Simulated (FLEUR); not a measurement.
# Magnetic state of RbMnF3 from several starts, part 3 of 3

Aim: find out whether RbMnF3 carries moments, and which collinear order costs least.

FLEUR MaX-R8.1; PBE with U = 4 eV on Mn d; all-electron FLAPW, Dirac cores, scalar-relativistic bands.

So far, largest spin moment in the muffin-tin sphere (μB): step 2 (start 1: ferro +) 4.74; step 3 (order 2, typed as antiferro q=(0,0,1/2) +-) 4.72; step 4 (start 3: antiferro q=(0,1/2,1/2) +-) 4.71.

### Step 5. Order 4, typed as antiferro q=(1/2,1/2,1/2) +-

An opposed order shows whether neighbours prefer unlike signs.

This order needs a doubled cell of 10 atoms. The mesh is halved along the doubled vector, so that both cells sample the same points. The k list default-1 (kpts.xml, not shown) is a Γ-centred 3×6×6 mesh.

Contents of inp.xml:

```
<?xml version="1.0" encoding="UTF-8" standalone="no"?>
<fleurInput fleurInputVersion="0.39">
   <comment>
      RbMnF3
   </comment>
   <calculationSetup>
      <cutoffs Kmax="4.26" Gmax="12.8" GmaxXC="12.8" numbands="0"/>
      <scfLoop itmax="120" minDistance="0.0001" maxIterBroyd="15" imix="Anderson" alpha="0.05" precondParam="0.0" spinf="2.0" sdNocoIR="T"/>
      <coreElectrons ctail="T" frcor="F" kcrel="0" coretail_lmax="0"/>
      <xcFunctional name="pbe" relativisticCorrections="F"/>
      <magnetism jspins="2"/>
      <soc l_soc="F" theta="0.0" phi="0.0" spav="F"/>
      <expertModes spex="0" secvar="F"/>
      <geometryOptimization l_f="F" forcealpha="1.0" forcemix="BFGS" epsdisp="0.00001" epsforce="0.00001"/>
      <ldaU l_linMix="F" mixParam="0.05" spinf="1.0"/>
   </calculationSetup>
   <cell>
      <bzIntegration valenceElectrons="90.0" mode="hist" fermiSmearingEnergy="0.00183747">
         <kPointListSelection listName="default-1"/>
         <xi:include xmlns:xi="http://www.w3.org/2001/XInclude" href="kpts.xml"> </xi:include>
      </bzIntegration>
      <xi:include xmlns:xi="http://www.w3.org/2001/XInclude" href="sym.xml"> </xi:include>
      <bulkLattice scale="1.0">
         <bravaisMatrix>
            <row-1>   15.9964263491993357     0.0000000000000000     0.0000000000000000</row-1>
            <row-2>    7.9982131745996679     7.9982131745996679     0.0000000000000000</row-2>
            <row-3>    7.9982131745996679     0.0000000000000000     7.9982131745996679</row-3>
         </bravaisMatrix>
      </bulkLattice>
   </cell>
   <atomSpecies>
      <species name="Rubidium (Rb)" element="Rb" atomicNumber="37">
         <mtSphere radius="2.8" gridPoints="925" logIncrement="0.014"/>
         <atomicCutoffs lmax="10" lnonsphr="8"/>
         <electronConfig flipSpins="F">
            <coreConfig>(1s1/2) (2s1/2) (2p1/2) (2p3/2) (3s1/2) (3p1/2) (3p3/2) (3d3/2) (3d5/2)</coreConfig>
            <valenceConfig>(4s1/2) (4p1/2) (4p3/2) (5s1/2)</valenceConfig>
            <stateOccupation state="(5s1/2)" spinUp="0.500000" spinDown="0.500000"/>
         </electronConfig>
         <energyParameters s="5" p="5" d="4" f="4"/>
         <lo type="SCLO" l="0" n="4" eDeriv="0"/>
         <lo type="SCLO" l="1" n="4" eDeriv="0"/>
      </species>
      <species name="Manganese 4.501" element="Mn" atomicNumber="25">
         <mtSphere radius="2.49" gridPoints="823" logIncrement="0.015"/>
         <atomicCutoffs lmax="10" lnonsphr="8"/>
         <electronConfig flipSpins="F">
            <coreConfig>(1s1/2) (2s1/2) (2p1/2) (2p3/2)</coreConfig>
            <valenceConfig>(3s1/2) (3p1/2) (3p3/2) (4s1/2) (3d3/2) (3d5/2)</valenceConfig>
            <stateOccupation state="(3d3/2)" spinUp="1.7505" spinDown="0.2495"/>
            <stateOccupation state="(3d5/2)" spinUp="3.0" spinDown="0.0"/>
         </electronConfig>
         <energyParameters s="4" p="4" d="3" f="4"/>
         <ldaU l="2" U="4.0" J="0.0" l_amf="F"/>
         <lo type="SCLO" l="0" n="3" eDeriv="0"/>
         <lo type="SCLO" l="1" n="3" eDeriv="0"/>
      </species>
      <species name="Manganese -4.501" element="Mn" atomicNumber="25">
         <mtSphere radius="2.49" gridPoints="823" logIncrement="0.015"/>
         <atomicCutoffs lmax="10" lnonsphr="8"/>
         <electronConfig flipSpins="F">
            <coreConfig>(1s1/2) (2s1/2) (2p1/2) (2p3/2)</coreConfig>
            <valenceConfig>(3s1/2) (3p1/2) (3p3/2) (4s1/2) (3d3/2) (3d5/2)</valenceConfig>
            <stateOccupation state="(3d3/2)" spinUp="0.2495" spinDown="1.7505"/>
            <stateOccupation state="(3d5/2)" spinUp="0.0" spinDown="3.0"/>
         </electronConfig>
         <energyParameters s="4" p="4" d="3" f="4"/>
         <ldaU l="2" U="4.0" J="0.0" l_amf="F"/>
         <lo type="SCLO" l="0" n="3" eDeriv="0"/>
         <lo type="SCLO" l="1" n="3" eDeriv="0"/>
      </species>
      <species name="Fluorine (F)" element="F" atomicNumber="9">
         <mtSphere radius="1.41" gridPoints="467" logIncrement="0.023"/>
         <atomicCutoffs lmax="6" lnonsphr="4"/>
         <electronConfig flipSpins="F">
            <coreConfig>(1s1/2)</coreConfig>
            <valenceConfig>(2s1/2) (2p1/2) (2p3/2)</valenceConfig>
            <stateOccupation state="(2p1/2)" spinUp="0.833333" spinDown="0.833333"/>
            <stateOccupation state="(2p3/2)" spinUp="1.666667" spinDown="1.666667"/>
         </electronConfig>
         <energyParameters s="2" p="2" d="3" f="4"/>
      </species>
   </atomSpecies>
   <atomGroups>
      <atomGroup species="Rubidium (Rb)">
         <relPos label="                   1">-1.000/4.000 .0000000000 .0000000000</relPos>
         <relPos label="                   2">1.000/4.000 .0000000000 .0000000000</relPos>
         <force calculate="T" relaxXYZ="TTT"/>
      </atomGroup>
      <atomGroup species="Manganese 4.501">
         <relPos label="                   3">1.000/2.000 1.000/2.000 1.000/2.000</relPos>
         <force calculate="T" relaxXYZ="TTT"/>
      </atomGroup>
      <atomGroup species="Manganese -4.501">
         <relPos label="                   4">.0000000000 1.000/2.000 1.000/2.000</relPos>
         <force calculate="T" relaxXYZ="TTT"/>
      </atomGroup>
      <atomGroup species="Fluorine (F)">
         <relPos label="                   5">-1.000/4.000 .0000000000 1.000/2.000</relPos>
         <relPos label="                   6">1.000/4.000 .0000000000 1.000/2.000</relPos>
         <relPos label="                   7">-1.000/4.000 1.000/2.000 .0000000000</relPos>
         <relPos label="                   8">1.000/4.000 1.000/2.000 .0000000000</relPos>
         <force calculate="T" relaxXYZ="TTT"/>
      </atomGroup>
      <atomGroup species="Fluorine (F)">
         <relPos label="                   9">1.000/4.000 1.000/2.000 1.000/2.000</relPos>
         <relPos label="                  10">-1.000/4.000 1.000/2.000 1.000/2.000</relPos>
         <force calculate="T" relaxXYZ="TTT"/>
      </atomGroup>
   </atomGroups>
   <output dos="F" band="F" slice="F">
      <bandDOS minEnergy="-.5*Htr" maxEnergy="0.5*Htr" sigma="0.015" storeEVData="T"/>
      <plotting iplot="0" polar="F">
         <plot TwoD="T" vec1="  1.0  0.0  0.0" vec2="  0.0  1.0  0.0" vec3="  0.0  0.0  1.0" zero="  0.0  0.0  0.0" file="plot"/>
      </plotting>
      <moessbauerParams electricFieldGradient="F" isomerShift="F" coreHyperfine="F" valenceHyperfine="F"/>
   </output>
</fleurInput>
```

Contents of crystal.txt:

```
RbMnF3
&input film=F cartesian=F /
8.46494428000  0.00000000000  0.00000000000
4.23247214000  4.23247214000  0.00000000000
4.23247214000  0.00000000000  4.23247214000
1.8897261246
1.0 1.0 1.0

10
37 0.00000000000  0.00000000000  0.00000000000
37 0.50000000000  0.00000000000  0.00000000000
25 0.75000000000  0.50000000000  0.50000000000 : 4.501
25 0.25000000000  0.50000000000  0.50000000000 : -4.501
9 0.00000000000  0.00000000000  0.50000000000
9 0.50000000000  0.00000000000  0.50000000000
9 0.00000000000  0.50000000000  0.00000000000
9 0.50000000000  0.50000000000  0.00000000000
9 0.50000000000  0.50000000000  0.50000000000
9 0.00000000000  0.50000000000  0.50000000000

&kpt div1=3 div2=6 div3=6 gamma=T /
```

Started as:

```console
OMP_NUM_THREADS=1 inpgen -f crystal.txt > inpgen.log  # inp.xml is then edited as shown
OMP_NUM_THREADS=1 mpirun -n 4 fleur_MPI > fleur.log
```

Log:

```text
[banner, memory and clock lines left out]
Welcome to FLEUR        (www.flapw.de)
      MaX-Release 8.1          (www.max-centre.eu)

 ========== k-point set info ==========
 Selected k-point list: default-1
 k-point list type: mesh
 3 x 6 x 6
 Number of k points: 20

 [... set-up left out ...]
 no density matrix found ... skipping LDA+U
 Reset of history
 Iteration:     1   Distance:      13.09852316 me/bohr^3
 Iteration:     2   Distance:      11.77113114 me/bohr^3
 Iteration:     3   Distance:      10.33540525 me/bohr^3
 Iteration:     4   Distance:       5.72599537 me/bohr^3
[...]
[... left out ...]
            <freeEnergy value="-8879.9048258586"/>
            <extrapolationTo0K value="-8879.9048258586"/>
         </totalEnergy>
         [... left out ...]
         <ldaUDensityMatrixConvergence>
            <distance spin="1" distance="0.000001"/>
            <distance spin="2" distance="0.000001"/>
         </ldaUDensityMatrixConvergence>
         <densityConvergence units="me/bohr^3">
            <chargeDensity spin="1" distance="0.0000155457"/>
            <chargeDensity spin="2" distance="0.0000155457"/>
            <overallChargeDensity distance="0.0000259230"/>
            <spinDensity distance="0.0000171659"/>
         </densityConvergence>
      </iteration>
```

Run time: 4.4 min. Hardware: 4 MPI ranks of Intel Xeon Platinum 8259CL at 2.50GHz (Skylake/Cascade Lake), shared host; peak memory 0.73 GiB.

Numbers from this step:

* free energy: -241634.5200 eV
* program's band gap on this mesh (in a metal only a level spacing): 4.451 eV
* magnetization: 0 μB
* final state: antiferromagnetic
* largest moment: 4.699 μB

It lies 24.8 meV a seeded atom under the first start, and its largest moment is 4.70 μB against 4.74 μB.

### Step 6. Run 5 (no spin polarisation)

A spinless run shows what the cell costs with no moments; under a U that can hold a penalty on part-filled orbitals beside the lost exchange.

The k list default-1 (kpts.xml, not shown) is a Γ-centred 6×6×6 mesh.

Contents of inp.xml:

```
<?xml version="1.0" encoding="UTF-8" standalone="no"?>
<fleurInput fleurInputVersion="0.39">
   <comment>
      RbMnF3
   </comment>
   <calculationSetup>
      <cutoffs Kmax="4.26" Gmax="12.8" GmaxXC="12.8" numbands="0"/>
      <scfLoop itmax="120" minDistance="0.0001" maxIterBroyd="15" imix="Anderson" alpha="0.05" precondParam="0.0" spinf="2.0" sdNocoIR="T"/>
      <coreElectrons ctail="T" frcor="F" kcrel="0" coretail_lmax="0"/>
      <xcFunctional name="pbe" relativisticCorrections="F"/>
      <magnetism jspins="1"/>
      <soc l_soc="F" theta="0.0" phi="0.0" spav="F"/>
      <expertModes spex="0" secvar="F"/>
      <geometryOptimization l_f="F" forcealpha="1.0" forcemix="BFGS" epsdisp="0.00001" epsforce="0.00001"/>
      <ldaU l_linMix="F" mixParam="0.05" spinf="1.0"/>
   </calculationSetup>
   <cell>
      <bzIntegration valenceElectrons="45.0" mode="hist" fermiSmearingEnergy="0.00183747">
         <kPointListSelection listName="default-1"/>
         <xi:include xmlns:xi="http://www.w3.org/2001/XInclude" href="kpts.xml"> </xi:include>
      </bzIntegration>
      <xi:include xmlns:xi="http://www.w3.org/2001/XInclude" href="sym.xml"> </xi:include>
      <bulkLattice scale="1.0">
         <bravaisMatrix>
            <row-1>    7.9982131745996679     0.0000000000000000     0.0000000000000000</row-1>
            <row-2>    0.0000000000000000     7.9982131745996679     0.0000000000000000</row-2>
            <row-3>    0.0000000000000000     0.0000000000000000     7.9982131745996679</row-3>
         </bravaisMatrix>
      </bulkLattice>
   </cell>
   <atomSpecies>
      <species name="Rubidium (Rb)" element="Rb" atomicNumber="37">
         <mtSphere radius="2.8" gridPoints="925" logIncrement="0.014"/>
         <atomicCutoffs lmax="10" lnonsphr="8"/>
         <electronConfig flipSpins="F">
            <coreConfig>(1s1/2) (2s1/2) (2p1/2) (2p3/2) (3s1/2) (3p1/2) (3p3/2) (3d3/2) (3d5/2)</coreConfig>
            <valenceConfig>(4s1/2) (4p1/2) (4p3/2) (5s1/2)</valenceConfig>
            <stateOccupation state="(5s1/2)" spinUp="0.500000" spinDown="0.500000"/>
         </electronConfig>
         <energyParameters s="5" p="5" d="4" f="4"/>
         <lo type="SCLO" l="0" n="4" eDeriv="0"/>
         <lo type="SCLO" l="1" n="4" eDeriv="0"/>
      </species>
      <species name="Manganese (Mn)" element="Mn" atomicNumber="25">
         <mtSphere radius="2.49" gridPoints="823" logIncrement="0.015"/>
         <atomicCutoffs lmax="10" lnonsphr="8"/>
         <electronConfig flipSpins="F">
            <coreConfig>(1s1/2) (2s1/2) (2p1/2) (2p3/2)</coreConfig>
            <valenceConfig>(3s1/2) (3p1/2) (3p3/2) (4s1/2) (3d3/2) (3d5/2)</valenceConfig>
            <stateOccupation state="(3d3/2)" spinUp="1.000000" spinDown="1.000000"/>
            <stateOccupation state="(3d5/2)" spinUp="1.500000" spinDown="1.500000"/>
         </electronConfig>
         <energyParameters s="4" p="4" d="3" f="4"/>
         <ldaU l="2" U="4.0" J="0.0" l_amf="F"/>
         <lo type="SCLO" l="0" n="3" eDeriv="0"/>
         <lo type="SCLO" l="1" n="3" eDeriv="0"/>
      </species>
      <species name="Fluorine (F)" element="F" atomicNumber="9">
         <mtSphere radius="1.41" gridPoints="467" logIncrement="0.023"/>
         <atomicCutoffs lmax="6" lnonsphr="4"/>
         <electronConfig flipSpins="F">
            <coreConfig>(1s1/2)</coreConfig>
            <valenceConfig>(2s1/2) (2p1/2) (2p3/2)</valenceConfig>
            <stateOccupation state="(2p1/2)" spinUp="0.833333" spinDown="0.833333"/>
            <stateOccupation state="(2p3/2)" spinUp="1.666667" spinDown="1.666667"/>
         </electronConfig>
         <energyParameters s="2" p="2" d="3" f="4"/>
      </species>
   </atomSpecies>
   <atomGroups>
      <atomGroup species="Rubidium (Rb)">
         <relPos label="                   1">.0000000000 .0000000000 .0000000000</relPos>
         <force calculate="T" relaxXYZ="TTT"/>
      </atomGroup>
      <atomGroup species="Manganese (Mn)">
         <relPos label="                   2">1.000/2.000 1.000/2.000 1.000/2.000</relPos>
         <force calculate="T" relaxXYZ="TTT"/>
      </atomGroup>
      <atomGroup species="Fluorine (F)">
         <relPos label="                   3">1.000/2.000 .0000000000 1.000/2.000</relPos>
         <relPos label="                   4">1.000/2.000 1.000/2.000 .0000000000</relPos>
         <relPos label="                   5">.0000000000 1.000/2.000 1.000/2.000</relPos>
         <force calculate="T" relaxXYZ="TTT"/>
      </atomGroup>
   </atomGroups>
   <output dos="F" band="F" slice="F">
      <bandDOS minEnergy="-.5*Htr" maxEnergy="0.5*Htr" sigma="0.015" storeEVData="T"/>
      <plotting iplot="0" polar="F">
         <plot TwoD="T" vec1="  1.0  0.0  0.0" vec2="  0.0  1.0  0.0" vec3="  0.0  0.0  1.0" zero="  0.0  0.0  0.0" file="plot"/>
      </plotting>
      <moessbauerParams electricFieldGradient="F" isomerShift="F" coreHyperfine="F" valenceHyperfine="F"/>
   </output>
</fleurInput>
```

Contents of crystal.txt:

```
RbMnF3
&input film=F cartesian=F /
4.23247214000  0.00000000000  0.00000000000
0.00000000000  4.23247214000  0.00000000000
0.00000000000  0.00000000000  4.23247214000
1.8897261246
1.0 1.0 1.0

5
37 0.00000000000  0.00000000000  0.00000000000
25 0.50000000000  0.50000000000  0.50000000000
9 0.50000000000  0.00000000000  0.50000000000
9 0.50000000000  0.50000000000  0.00000000000
9 0.00000000000  0.50000000000  0.50000000000

&kpt div1=6 div2=6 div3=6 gamma=T /
```

Log:

```text
[banner, memory and clock lines left out]
Welcome to FLEUR        (www.flapw.de)
      MaX-Release 8.1          (www.max-centre.eu)

 ========== k-point set info ==========
 Selected k-point list: default-1
 k-point list type: mesh
 6 x 6 x 6
 Number of k points: 20

 [... set-up left out ...]
 no density matrix found ... skipping LDA+U
 Reset of history
 Iteration:     1   Distance:      25.44200647 me/bohr^3
 Iteration:     2   Distance:      25.78829697 me/bohr^3
 Iteration:     3   Distance:      24.18907281 me/bohr^3
 Iteration:     4   Distance:      13.36842672 me/bohr^3
[...]
<sumOfEigenvalues value="    -2566.3610104951">
               <coreElectrons value="-2546.7485843579"/>
               <valenceElectrons value="-19.6124261372"/>
            </sumOfEigenvalues>
         [... left out ...]
            <freeEnergy value="-4439.7682017722"/>
            <extrapolationTo0K value="-4439.7670121313"/>
         </totalEnergy>
         [... left out ...]
         <ldaUDensityMatrixConvergence>
            <distance spin="1" distance="0.000003"/>
         </ldaUDensityMatrixConvergence>
         <densityConvergence units="me/bohr^3">
            <chargeDensity spin="1" distance="0.0000796994"/>
         </densityConvergence>
      </iteration>
```

Run time: 27 s. Hardware: 4 MPI ranks; peak memory 0.3 GiB.

Numbers from this step:

```yaml
free_energy: -120812.2474 eV
program_s_band_gap_on_this_mesh_in_a_metal_only_a_level_spacing: 9.71e-4 eV
final_state: non-magnetic (no spin polarisation)
```

It lies 4988 meV a seeded atom over the first start.

### Step 7. The states side by side

Free energies are divided by the number of seeded atoms, so that cells of unlike size compare. Wavevectors q in the names are fractions of the primitive cell's reciprocal vectors.

Orders:

```csv
start,final state,typed order kept,energy over the lowest (meV a seeded atom),largest sphere moment (μB),net moment (μB a primitive cell),mesh matched,CPU time (s)
ferro +,ferromagnetic,yes,24.77,4.736,5,yes,180.9
"antiferro q=(0,0,1/2) +-",antiferromagnetic,yes,15.75,4.723,0,yes,1010
"antiferro q=(0,1/2,1/2) +-",antiferromagnetic,yes,7.539,4.711,0,yes,1648
"antiferro q=(1/2,1/2,1/2) +-",antiferromagnetic,yes,0,4.699,0,yes,1043
no spin polarisation,non-magnetic,-,5013,0,0,yes,109
```

### Step 8. Outcome

| Property | Result |
| --- | --- |
| lowest state found | antiferromagnetic (typed antiferro q=(1/2,1/2,1/2) +-) |
| largest site spin moment | 4.70 μB |
| next finished state | antiferromagnetic, 7.54 meV a seeded atom higher |
| spinless run over the lowest (under a U no clean measure of the moments) | 5013 meV a seeded atom |

The lowest state found is antiferromagnetic, reached from the start antiferro q=(1/2,1/2,1/2) +-, with moments up to 4.70 μB. The next finished state costs 7.5 meV a seeded atom. Under a U a spinless run can be left with part-filled orbitals, which the U penalises, or fall into a low-spin state, so its energy is no clean measure of what the moments gain. Only 5 starts were tried; other patterns of signs, canted and longer-period orders were not.

[Logs and program files are shortened in this print: banners, set-up blocks, solver, clock and traceback lines can be left out without a mark of their own.]

[Logs are printed without paths, hosts, clocks, repeated set-up lines and the standing remarks that a program may print on its own settings, such as how far it seeks lower states.]

[Hosts, paths, dates, database ids (printed as entryN), source tags and the programs' standing remarks are cut or masked in the printed files.]

[Where a cell is said to come from a database of computed structures, the database is the Materials Project.]
